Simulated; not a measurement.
## The vacancy V_N in Si3N4 (P6_3/m) at charge 0

How does the lattice of Si3N4 (P6_3/m) respond to V_N at charge 0, and which states lie at the filling edge? The model is a cell of 42 host atoms with 1 N taken out.

Main program and level: unnamed code; plane-wave PAW DFT, PBEsol and HSE06; relaxation and single points of a defect supercell.

## (1) The starting structure

The cell holds 41 atoms: 18 Si and 23 N. Its edges and angles: a = 7.624 Å, b = 7.624 Å, c = 8.731 Å, α = 90.0°, β = 90.0°, γ = 120.0°. It derives from Si3N4 (space group P6_3/m). Nearest the centre at fractional (0.670, 0.700, 0.417): Si5 at 1.74 Å, Si19 at 1.74 Å, Si17 at 1.74 Å, N22 at 2.78 Å, N27 at 2.82 Å, N14 at 2.82 Å, N9 at 2.82 Å, N23 at 2.82 Å.

As a file:

```xyz
41
Lattice="7.6245 0.0000 0.0000 -3.8122 6.6030 0.0000 0.0000 0.0000 8.7308" Properties=species:S:1:pos:R:3 pbc="T T T"
Si   -1.3768    5.4544    2.1827
Si    2.2124    1.5348    0.7276
Si    4.0352    3.9196    0.7276
Si   -0.2230    2.6834    2.1827
Si    1.5999    5.0681    2.1827
Si    5.1891    1.1485    0.7276
N     0.0000    4.4020    2.1827
N     3.8122    2.2010    0.7276
N     4.8445    4.4239    2.1827
N    -1.4090    6.4074    0.7276
N     2.4413    4.6195    0.7276
N     1.3710    1.9835    2.1827
N    -1.0323    2.1790    0.7276
N     5.2212    0.1956    2.1827
Si   -1.3768    5.4544    5.0929
Si    2.2124    1.5348    3.6378
Si    4.0352    3.9196    3.6378
Si   -0.2230    2.6834    5.0929
Si    1.5999    5.0681    5.0929
Si    5.1891    1.1485    3.6378
N     0.0000    4.4020    5.0929
N     3.8122    2.2010    3.6378
N     4.8445    4.4239    5.0929
N    -1.4090    6.4074    3.6378
N     1.3710    1.9835    5.0929
N    -1.0323    2.1790    3.6378
N     5.2212    0.1956    5.0929
Si   -1.3768    5.4544    8.0032
Si    2.2124    1.5348    6.5481
Si    4.0352    3.9196    6.5481
Si   -0.2230    2.6834    8.0032
Si    1.5999    5.0681    8.0032
Si    5.1891    1.1485    6.5481
N     0.0000    4.4020    8.0032
N     3.8122    2.2010    6.5481
N     4.8445    4.4239    8.0032
N    -1.4090    6.4074    6.5481
N     2.4413    4.6195    6.5481
N     1.3710    1.9835    8.0032
N    -1.0323    2.1790    6.5481
N     5.2212    0.1956    8.0032
```

The host's dielectric constants go in as inputs: (4.29, 4.29, 4.37) for the electrons alone, (8.29, 8.29, 8.25) with the ions, from a response run on this crystal (DFPT, PBEsol) at that run's own cell.

The cell's shortest repeat is 7.6 Å.

Spin is on, and the cell's moment is fixed at 1 μB.

## (2) Geometry, PBEsol

Each atom starts 0.04 Å or so off its site in a random direction: a symmetric start keeps its symmetry, and would miss off-centre moves and Jahn–Teller distortions. Forces are taken at one point at (¼, ¼, ¼). The electron count is odd, so at least one spin is unpaired; this run locks the moment at 1 μB.

File q0_M1.relax/input.yaml:

```yaml
crystal:
  lattice:
    - [7.62445725, 0.0, 0.0]
    - [-3.81222863, 6.60297367, 0.0]
    - [0.0, 0.0, 2.91025578]
  atoms:
    - { symbol: Si, position: [0.232445, 0.826056, 0.75] }
    - { symbol: Si, position: [0.40639, 0.232445, 0.25] }
    - { symbol: Si, position: [0.826056, 0.59361, 0.25] }
    - { symbol: Si, position: [0.173944, 0.40639, 0.75] }
    - { symbol: Si, position: [0.59361, 0.767555, 0.75] }
    - { symbol: Si, position: [0.767555, 0.173944, 0.25] }
    - { symbol: "N", position: [0.333333, 0.666667, 0.75] }
    - { symbol: "N", position: [0.666667, 0.333333, 0.25] }
    - { symbol: "N", position: [0.970384, 0.669991, 0.75] }
    - { symbol: "N", position: [0.300393, 0.970384, 0.25] }
    - { symbol: "N", position: [0.669991, 0.699607, 0.25] }
    - { symbol: "N", position: [0.330009, 0.300393, 0.75] }
    - { symbol: "N", position: [0.029616, 0.330009, 0.25] }
    - { symbol: "N", position: [0.699607, 0.029616, 0.75] }
  supercell: [1, 1, 3]
  defects: [{ vacancy: 24 }]
basis:
  ecutwfc: 420
  xc_grid: 2
hamiltonian:
  xc: pbesol
  pseudopotentials: { kind: paw, paw: { folder: soft_1 }, xc_functional: pbe }
kpoints:
  mp_grid: { grid: [1, 1, 1], shift: [0.25, 0.25, 0.25] }
magnetization:
  spin_polarized: true
  initial_magnetization: 1
  spin_locking: { lock_magnetization: hard }
scf:
  occupations: { method: fixed }
  max_iter: 100
output:
  forces: true
  charged_corrections:
    epsilon: [4.29, 4.29, 4.37]
    static_epsilon: [8.29, 8.29, 8.25]
    defect_position: [0.669991, 0.699607, 0.416667]
relax:
  f_tol: 0.02
  max_steps: 60
  random_displacement: { amplitude: 0.04, seed: 773 }
checkpoint:
  write: "../q0_M1.relax.run"
  compress: false
  write_wavefunctions: true
  write_every: 100000
```

The run is started by

```
$ dft run input.yaml --threads 8 --pin off --max-ram 18841MiB --backend cpu --events-out ev --progress --plain --runs-dir out
```

Numbers of over 12 decimals in the logs are rounded to 6 here.

Output:

```text
[... repeated set-up lines and file paths are left out, and long positions are rounded to six places ...]
Engine: dft, aarch64-unknown-linux-gnu
Pseudopotentials: kind: paw
Pseudopotential: Si, paw, valence charge 4, recommended cutoff 420 eV (normal), soft_1/Si.paw
Pseudopotential: N, paw, valence charge 5, recommended cutoff 420 eV (normal), soft_1/N.paw
Functional definition: PBEsol
  exchange = pbesol_x
  correlation = pbesol_c
Crystal: 41 atoms, lattice volume = 439.543 Å³
Basis set: ecut = 420 eV, 8663 PW (Γ), exchange–correlation on 108×108×120 points (8 copies of the dense FFT grid, shifted against one another)
Bands: 135, of which v1, the nominal top of the filled ones, is band 94 counted from 1 (93 counted from 0)
Symmetry: 1 space group operations
k-points: 1
Non-local potential: Si, projectors of the file, l = 0: 2, l = 1: 2, l = 2: 1
Non-local potential: N, projectors of the file, l = 0: 2, l = 1: 2, l = 2: 1
PAW form: soft (Blöchl's): semilocal exchange-correlation on the pseudo side does not see the compensation charge
PAW frozen core: Si, regenerated for the run's functional, and the local potential with it (the file was generated under x = pbe(κ = 0.804, μ = 0.219515), c = pbe(β = 0.066725))
PAW frozen core: N, regenerated for the run's functional, and the local potential with it (the file was generated under x = pbe(κ = 0.804, μ = 0.219515), c = pbe(β = 0.066725))
PAW one-centre angular grid: Si, 110 points (default); XC on 64 Gauss nodes
PAW one-centre angular grid: N, 110 points (default); XC on 64 Gauss nodes
Initial density: superposition of atomic densities (chi_scale 0.1, normalization cell, long waves kept (reshape's long-wave potential 0.17 eV rms))
Starting moments: Σ|m| = 1 μB on 41 of 41 sites
Initial wavefunctions: pseudopotential atomic-orbital guess
Functional: x = pbesol(κ = 0.804, μ = 0.123457), c = pbesol(β = 0.046)
SCF iter   1: F=—  HF=-19966.175331 eV  |F-HF|=—  |Δ(HF+E_count)|=         —  Δρ=7.24e-2 (↑7.13e-2 ↓7.24e-2)  dr2=9.56e1  dr2_m=9.26e-2  M=1.000 μB ∫|m|=1.018 μB  β_m=0.30  ethr=3.10e-3  ⟨swp⟩=5.5  Hψ=1061  notcnv=0  defer=76
preconditioner: auto → Resta (q_TF=auto, 2.366 Å⁻¹)  ε∞=3.6  [insulator: Δε(μ)=0.131 eV  Ē_g=15.062 eV  n_scr=96 (ndim 8)  ℏωp=24.2 eV  f_vac=0.009  ε∞_Penn≈3.6]
spin=Collinear: Resta preconditioning applied to the charge; magnetization (m = ρ↑ − ρ↓) channel mixes plain (no charge-response kernel on spin).
SCF iter   2: F=—  HF=-19943.177661 eV  |F-HF|=—  |Δ(HF+E_count)|=    2.30e1  Δρ=3.69e-2 (↑3.62e-2 ↓3.69e-2)  dr2=2.38e1  dr2_m=4.66e-2  M=1.000 μB ∫|m|=1.012 μB  β_m=0.44  ethr=3.10e-3  ⟨swp⟩=3.0  Hψ=484  notcnv=0  defer=79
SCF iter   3: F=—  HF=-19936.593356 eV  |F-HF|=—  |Δ(HF+E_count)|=    6.58e0  Δρ=1.38e-2 (↑1.38e-2 ↓1.37e-2)  dr2=1.72e0  dr2_m=8.49e-3  M=1.000 μB ∫|m|=1.035 μB  β_m=0.70  ethr=3.10e-3  ⟨swp⟩=3.0  Hψ=432  notcnv=0  defer=79
SCF iter   4: F=—  HF=-19936.306940 eV  |F-HF|=—  |Δ(HF+E_count)|=   2.86e-1  Δρ=1.39e-3 (↑1.39e-3 ↓1.32e-3)  dr2=3.98e-2  dr2_m=2.98e-4  M=1.000 μB ∫|m|=1.057 μB  β_m=0.77  ethr=9.22e-4  ⟨swp⟩=2.5  Hψ=291  notcnv=0  defer=79
SCF iter   5: F=—  HF=-19936.318435 eV  |F-HF|=—  |Δ(HF+E_count)|=   1.15e-2  Δρ=6.75e-4 (↑6.72e-4 ↓6.75e-4)  dr2=8.86e-3  dr2_m=4.25e-5  M=1.000 μB ∫|m|=1.058 μB  β_m=0.83  ethr=2.13e-5  ⟨swp⟩=3.5  Hψ=366  notcnv=0  defer=79
SCF iter   6: F=—  HF=-19936.321704 eV  |F-HF|=—  |Δ(HF+E_count)|=   3.27e-3  Δρ=6.08e-4 (↑6.08e-4 ↓3.71e-4)  dr2=4.76e-3  dr2_m=2.13e-4  M=1.000 μB ∫|m|=1.060 μB  β_m=0.77  ethr=4.74e-6  ⟨swp⟩=2.5  Hψ=407  notcnv=0  defer=79
SCF iter   7: F=—  HF=-19936.322440 eV  |F-HF|=—  |Δ(HF+E_count)|=   7.36e-4  Δρ=2.07e-4 (↑2.04e-4 ↓2.07e-4)  dr2=8.75e-4  dr2_m=9.07e-7  M=1.000 μB ∫|m|=1.059 μB  β_m=0.75  ethr=2.54e-6  ⟨swp⟩=2.5  Hψ=324  notcnv=0  defer=79
SCF iter   8: F=—  HF=-19936.322689 eV  |F-HF|=—  |Δ(HF+E_count)|=   2.48e-4  Δρ=1.37e-4 (↑1.37e-4 ↓5.57e-5)  dr2=2.14e-4  dr2_m=1.45e-5  M=1.000 μB ∫|m|=1.059 μB  β_m=0.72  ethr=4.68e-7  ⟨swp⟩=2.0  Hψ=340  notcnv=0  defer=79
SCF iter   9: F=—  HF=-19936.322794 eV  |F-HF|=—  |Δ(HF+E_count)|=   1.05e-4  Δρ=2.92e-5 (↑2.92e-5 ↓1.96e-5)  dr2=1.14e-5  dr2_m=5.65e-7  M=1.000 μB ∫|m|=1.059 μB  β_m=0.86  ethr=1.14e-7  ⟨swp⟩=2.0  Hψ=314  notcnv=0  defer=79
SCF iter  10: F=-19936.322814 eV  HF=-19936.322814 eV  |F-HF|=2.15e-7  |Δ(HF+E_count)|=   2.07e-5  Δρ=8.48e-6 (↑8.48e-6 ↓8.10e-6)  dr2=1.17e-6  dr2_m=2.64e-8  M=1.000 μB ∫|m|=1.059 μB  ethr=5.35e-9  ⟨swp⟩=4.0  Hψ=785  notcnv=0
SCF 1 converged in 10 iterations: F = -19936.322814 eV  dr2 = 1.17e-6
  greatest PAW one-centre occupation: 0.799 electrons in one spin orbital (limit 2), on the N atom at site 8 (counted from 0), in its partial waves of l = 0
relax step   1: F+E_penalty+E_count = -19936.32281428 eV  Δ(F+E_penalty+E_count) = +0.000e0 eV  max|allowed force component| = 2.384e0 eV/Å  Δτ_max = 0.0000 Å  (10 SCF iters, dr2 threshold 1.00e-5 eV, accepted)
[... the SCF cycles and remarks between the steps are left out from here to the last step ...]
relax step   2: F+E_penalty+E_count = -19937.32833814 eV  Δ(F+E_penalty+E_count) = -1.006e0 eV  max|allowed force component| = 1.264e0 eV/Å  Δτ_max = 0.1459 Å  (6 SCF iters, dr2 threshold 1.00e-4 eV, accepted)
relax step   3: F+E_penalty+E_count = -19937.73379261 eV  Δ(F+E_penalty+E_count) = -4.055e-1 eV  max|allowed force component| = 4.553e-1 eV/Å  Δτ_max = 0.1525 Å  (6 SCF iters, dr2 threshold 9.98e-5 eV, accepted)
relax step   4: F+E_penalty+E_count = -19937.77947066 eV  Δ(F+E_penalty+E_count) = -4.568e-2 eV  max|allowed force component| = 1.202e-1 eV/Å  Δτ_max = 0.0588 Å  (6 SCF iters, dr2 threshold 2.69e-5 eV, accepted)
relax step   5: F+E_penalty+E_count = -19937.78253121 eV  Δ(F+E_penalty+E_count) = -3.061e-3 eV  max|allowed force component| = 3.085e-2 eV/Å  Δτ_max = 0.0070 Å  (5 SCF iters, dr2 threshold 1.01e-6 eV, accepted)
SCF iter   1: F=—  HF=-19937.783131 eV  |F-HF|=—  |Δ(HF+E_count)|=         —  Δρ=1.80e-4 (↑1.80e-4 ↓1.77e-4)  dr2=4.28e-4  dr2_m=3.88e-6  M=1.000 μB ∫|m|=1.054 μB  β_m=0.30  ethr=3.87e-6  ⟨swp⟩=5.0  Hψ=557  notcnv=0  defer=79
SCF iter   2: F=—  HF=-19937.783058 eV  |F-HF|=—  |Δ(HF+E_count)|=   7.30e-5  Δρ=1.30e-4 (↑1.30e-4 ↓1.27e-4)  dr2=2.17e-4  dr2_m=2.11e-6  M=1.000 μB ∫|m|=1.054 μB  β_m=0.65  ethr=2.29e-7  ⟨swp⟩=1.0  Hψ=286  notcnv=0  defer=79
SCF iter   3: F=—  HF=-19937.782997 eV  |F-HF|=—  |Δ(HF+E_count)|=   6.13e-5  Δρ=2.45e-5 (↑2.45e-5 ↓2.38e-5)  dr2=6.73e-6  dr2_m=6.49e-8  M=1.000 μB ∫|m|=1.054 μB  β_m=0.60  ethr=1.16e-7  ⟨swp⟩=2.0  Hψ=340  notcnv=0  defer=71
SCF iter   4: F=—  HF=-19937.782822 eV  |F-HF|=—  |Δ(HF+E_count)|=   1.75e-4  Δρ=9.18e-6 (↑9.18e-6 ↓8.75e-6)  dr2=7.26e-7  dr2_m=1.39e-8  M=1.000 μB ∫|m|=1.054 μB  β_m=0.80  ethr=3.60e-9  ⟨swp⟩=2.0  Hψ=372  notcnv=0  defer=71
iter 5 did not close the SCF: its close was put off for a magnetic moment that had not settled (scf_convergence_deferred on its scf_iter line)
SCF iter   5: F=-19937.782822 eV  HF=-19937.782822 eV  |F-HF|=2.73e-8  |Δ(HF+E_count)|=   1.41e-7  Δρ=2.31e-6 (↑2.31e-6 ↓2.26e-6)  dr2=8.58e-8  dr2_m=1.00e-9  M=1.000 μB ∫|m|=1.054 μB  β_m=0.76  ethr=5.35e-11  ⟨swp⟩=4.5  Hψ=840  notcnv=0
SCF iter   6: F=-19937.782822 eV  HF=-19937.782822 eV  |F-HF|=1.72e-9  |Δ(HF+E_count)|=   2.28e-9  Δρ=8.35e-7 (↑8.35e-7 ↓8.33e-7)  dr2=9.75e-9  dr2_m=6.98e-11  M=1.000 μB ∫|m|=1.054 μB  ethr=4.59e-11  ⟨swp⟩=2.0  Hψ=807  notcnv=0
SCF 6 converged in 6 iterations: F = -19937.782822 eV  dr2 = 9.75e-9
relax step   6: F+E_penalty+E_count = -19937.78282201 eV  Δ(F+E_penalty+E_count) = -2.908e-4 eV  max|allowed force component| = 1.914e-2 eV/Å  Δτ_max = 0.0037 Å  (6 SCF iters, accepted)
NSCF: frozen V_eff on 1 k-points
the band table was solved once a step of the walk had ended and its energy, with any forces and stress, was formed, with the checks that follow a solve (1703 applications of the Hamiltonian). They found nothing against the state; [...]
SCF converged after 6 iterations
Stability checked in part: among states of this total moment the steps that led to this state did not find it unstable. No probe was made; neither looks for a lower state of another moment (fixed_total_moment; see scf.lower_state_search)
Magnetization: 1.0000 μB (94.0000 up, 93.0000 down)
Absolute magnetization: 1.0556 μB (∫|ρ↑−ρ↓|, with the PAW one-centre terms)
Spin contamination: 0.0028 ħ² per cell (⟨S²⟩ above its minimum at these occupations)
Per-site moments (μB) at R_I (Å): [(0.0017903, 0.719285), (0.000122494, 0.715526), (0.000315701, 0.717394), [... 38 left out ...]
Free energy (F): -19937.782822 eV
Harris-Foulkes:  -19937.782822 eV  (|F-HF|=1.72e-9)
Internal energy: -19937.782822 eV  (E = F + TS)
E sigma→0 (E₀):  -19937.782822 eV
Fermi energy:    9.316358 (↑ 9.316358, ↓ 7.516273) eV
--- Per-component energies (eV) ---
  E_band       = 139.390211
  E_kinetic    = 3837.853860
  E_local      = -6022.075065  (includes V_loc(G=0)·N_el)
  E_nonlocal   = 1188.830784
  E_hartree    = 2137.083970
  E_xc         = -2394.291485
  E_vxc        = -2629.381551  (∫ρ·V_xc dr)
  E_paw        = -11806.196994  (= ΣΔE_a)
  E_vpaw       = -510.028157  (= ΣTr[D̂ρ^β])
  E_aug_tail   = 0.020511  (compensation charges beyond the density's cutoff)
  E_ewald      = -6880.222769
  E_core_change = 1.214365  (= ΣΔE_core)
  E_smearing   = -0.000000  (= −TS)
  E_closure    = -0.000000  (closes the sum)
  Σ components = -19937.782822   (vs F -19937.782822, Δ=0.00e0)
--- Forces (eV/Å), atoms counted from 1 ---
  atom   1  Si     0.00621418     0.00465321     0.00562072
  atom   2  Si    -0.00148495    -0.00086856     0.00159774
  [... 2 atoms left out ...]
  atom   5  Si    -0.01407071     0.00219279    -0.01914256
  [... 1 atom left out ...]
  atom   7  N     -0.01171961     0.00197799    -0.00201603
  [... 1 atom left out ...]
  atom   9  N     -0.01322020    -0.00428904    -0.00395608
  [... 4 atoms left out ...]
  atom  14  N      0.00556381    -0.00286588     0.00414665
  [... 2 atoms left out ...]
  atom  17  Si     0.01734814    -0.00129147     0.00810734
  [... 1 atom left out ...]
  atom  19  Si     0.00141355    -0.00118754     0.01720654
  [... 1 atom left out ...]
  atom  21  N      0.00612510     0.00001051    -0.00990280
  atom  22  N     -0.00702236    -0.00553611    -0.00662306
  atom  23  N      0.00451454     0.00451479     0.00338270
  [... 3 atoms left out ...]
  atom  27  N     -0.00276141     0.00504928    -0.00036218
  [... 14 atoms left out ...]
  max |Σ_I F_I| component: 6.11e-5 eV/Å
--- Band table (eV) ---
  k-point 0 ↑: bands = ["-9.6696", "-9.2523", "-9.1175", "-8.9594", [... 127 left out ...] "16.4775", "16.6456", "16.7569", "16.9485"]
  k-point 0 ↓: bands = ["-9.6564", "-9.2378", "-9.1015", "-8.9402", [... 127 left out ...] "16.5118", "16.6749", "16.7810", "16.9772"]
--- Relaxed structure (6 steps of the walk, 6 accepted, 0 SCFs on fresh bases) ---
  F+E_penalty+E_count = -19937.78282201 eV   max|allowed force component| = 1.914e-2 eV/Å
  atoms:
    - { symbol: Si, position: [0.246830, 0.825551, 0.247735] }
    - { symbol: Si, position: [0.409792, 0.232534, 0.082767] }
    [... 2 atoms left out ...]
    - { symbol: Si, position: [0.611801, 0.753562, 0.263735] }
    [... 1 atom left out ...]
    - { symbol: N, position: [0.348005, 0.664730, 0.257609] }
    [... 1 atom left out ...]
    - { symbol: N, position: [0.983281, 0.666323, 0.240688] }
    [... 4 atoms left out ...]
    - { symbol: N, position: [0.706483, 0.020858, 0.257076] }
    [... 2 atoms left out ...]
    - { symbol: Si, position: [0.818447, 0.599494, 0.396645] }
    [... 1 atom left out ...]
    - { symbol: Si, position: [0.580445, 0.771032, 0.584899] }
    [... 1 atom left out ...]
    - { symbol: N, position: [0.318672, 0.667192, 0.590595] }
    - { symbol: N, position: [0.665117, 0.336715, 0.414175] }
    - { symbol: N, position: [0.954919, 0.682315, 0.570413] }
    [... 3 atoms left out ...]
    - { symbol: N, position: [0.697331, 0.033981, 0.586382] }
    [... 14 atoms left out ...]
```

It took 17 s on 8 threads of Arm Neoverse V1, shared host; peak memory 0.95 GiB; 2 min of CPU time.

Relaxation path:

```csv
step,energy less that of the first step (eV),largest force component (eV/Å)
1,0.0000,2.3835
2,-1.0055,1.2638
3,-1.4110,0.4553
4,-1.4567,0.1202
5,-1.4597,0.0308
6,-1.4600,0.0191
```

The atoms that moved most (Å, from the sites as typed, ahead of the random displacement, the mean shift of all atoms taken out):

```
atom      dx      dy      dz  length
 Si5   0.193  -0.094   0.123   0.248
 N23  -0.164   0.079  -0.109   0.212
Si17  -0.079   0.037  -0.171   0.192
  N9   0.114  -0.026  -0.078   0.140
  N7   0.121  -0.015   0.070   0.140
 N21  -0.112   0.002   0.067   0.131
 N14   0.087  -0.060   0.065   0.124
Si19  -0.112   0.021   0.017   0.115
```

The largest force component ends at 0.0191 eV/Å, within the tolerance of 0.02 eV/Å. The energy fell by 1.46 eV, counted from the randomly displaced start.

The atoms nearest to the centre after the run:

| atom | distance (Å) |
| --- | --- |
| Si5 | 1.527 |
| Si17 | 1.661 |
| Si19 | 1.814 |
| N23 | 2.612 |
| N14 | 2.709 |
| N7 | 2.715 |
| N22 | 2.749 |
| N27 | 2.865 |
| N38 | 2.911 |

## (3) Single point

The energy is taken again at the zone centre alone, on the same structure.

The sampling is now the zone centre alone.

File q0_M1.gamma/input.yaml:

```yaml
crystal:
  checkpoint: "../q0_M1.relax.run"
  host: checkpoint
basis:
  ecutwfc: 420
  xc_grid: 2
hamiltonian:
  xc: pbesol
  pseudopotentials: { kind: paw, paw: { folder: soft_1 }, xc_functional: pbe }
kpoints:
  mp_grid: { grid: [1, 1, 1] }
magnetization:
  spin_polarized: true
  initial_magnetization: 1
  spin_locking: { lock_magnetization: hard }
scf:
  occupations: { method: fixed }
  max_iter: 100
output:
  forces: true
  charged_corrections:
    epsilon: [4.29, 4.29, 4.37]
    static_epsilon: [8.29, 8.29, 8.25]
    defect_position: [0.669991, 0.699607, 0.416667]
  eigenvalues: true
checkpoint:
  read: "../q0_M1.relax.run"
  write: "../q0_M1.gamma.run"
  compress: false
  write_wavefunctions: false
  write_every: 100000
```

Output:

```text
[...]
crystal.checkpoint: the structure is that of <dir>, a `relax` run, at its step 6: its result, under pbesol at a charge of 0 e; 41 atoms read, 0 with a starting moment; crystal.structure_sha256 for this input is
[...]
Crystal: 41 atoms, lattice volume = 439.543 Å³
Basis set: ecut = 420 eV, 8663 PW (Γ), exchange–correlation on 108×108×120 points (8 copies of the dense FFT grid, shifted against one another)
Bands: 135, of which v1, the nominal top of the filled ones, is band 94 counted from 1 (93 counted from 0)
Symmetry: 1 space group operations
[...]
k-points: 1
[...]
Stability of the state it starts from, as read at its close in the collinear treatment: not read negative (Ritz values of 1 − χ₀K, real part plus size of imaginary part, from 1.1 to 1.4, by its mixing steps under no symmetry); [...]
Starting moments: Σ|m| = 1 μB on 41 of 41 sites; this step starts from the density that it was given
[...]
iter 1 solved again at ethr=3.44e-5 eV; its pass at ethr=3.10e-3 eV (dr2=6.44e-2 eV) is discarded
[...]
SCF iter   9: F=-19936.445351 eV  HF=-19936.445351 eV  |F-HF|=5.28e-9  |Δ(HF+E_count)|=   2.22e-8  Δρ=6.05e-7 (↑6.05e-7 ↓5.82e-7)  dr2=5.50e-9  dr2_m=2.57e-10  M=1.000 μB ∫|m|=1.072 μB  ethr=5.35e-11  ⟨swp⟩=5.0  Hψ=893  notcnv=0
SCF 1 converged in 9 iterations: F = -19936.445351 eV  dr2 = 5.50e-9
[...]
SCF converged after 9 iterations
[...]
Magnetization: 1.0000 μB (94.0000 up, 93.0000 down)
Absolute magnetization: 1.0744 μB (∫|ρ↑−ρ↓|, with the PAW one-centre terms)
[...]
Per-site moments (μB) at R_I (Å): [(0.00138141, 0.719285), (0.000137716, 0.715526), (-0.000218625, 0.717394), [... 38 left out ...]
Free energy (F): -19936.445351 eV
[...]
Internal energy: -19936.445351 eV  (E = F + TS)
E sigma→0 (E₀):  -19936.445351 eV
Fermi energy:    9.551351 (↑ 9.551351, ↓ 7.780120) eV
[...]
--- Forces (eV/Å), atoms counted from 1 ---
  atom   1  Si    -0.27463072    -0.05880626     0.00225438
  atom   2  Si    -0.14777706    -0.00051526    -0.00559565
  [... 2 atoms left out ...]
  atom   5  Si     0.05000332    -0.08252265    -0.03824245
  [... 1 atom left out ...]
  atom   7  N     -0.08041362    -0.08496337     0.09952372
  [... 3 atoms left out ...]
  atom  11  N     -0.02491978     0.10584414    -0.16837976
  [... 2 atoms left out ...]
  atom  14  N     -0.01823452     0.33795197     0.35441836
  [... 2 atoms left out ...]
  atom  17  Si     0.06929094    -0.03778281     0.08108122
  [... 1 atom left out ...]
  atom  19  Si     0.13732947     0.09729795    -0.12878812
  [... 2 atoms left out ...]
  atom  22  N     -0.00371918     0.04526510    -0.12283178
  atom  23  N      0.00719428     0.16324378     0.08983372
  [... 3 atoms left out ...]
  atom  27  N     -0.06343818     0.34555848    -0.09893777
  [... 10 atoms left out ...]
  atom  38  N     -0.06892814     0.02638306     0.03093305
  [... 3 atoms left out ...]
  max |Σ_I F_I| component: 4.83e-6 eV/Å
--- Band table (eV) ---
[...]
```

Run time: 2.8 s. Hardware: 8 threads; peak memory 0.68 GiB.

Under PBEsol at the zone centre alone the largest force component on this structure is 0.35 eV/Å, so it isn't at rest in these settings. Filled and empty levels lie 0.79 eV apart.

The largest moments in the atoms' spheres: Si19 0.08, N11 0.04, N21 0.04, N27 0.04, N9 0.03, N38 0.03 μB.

(Continued in part 2 of 3.)

[Logs are printed without paths, hosts, clocks, repeated set-up lines and the standing remarks that a program may print on its own settings, such as how far it seeks lower states.]

[Hosts, paths, dates, database ids (printed as entryN), source tags and the programs' standing remarks are cut or masked in the printed files.]

[A defect's name tells the site on which it was built; relaxed atoms can leave that site.]

[For some hosts the program warned that the k-mesh of the response run may be too coarse for force constants and the static dielectric constant; such warnings are not shown here.]
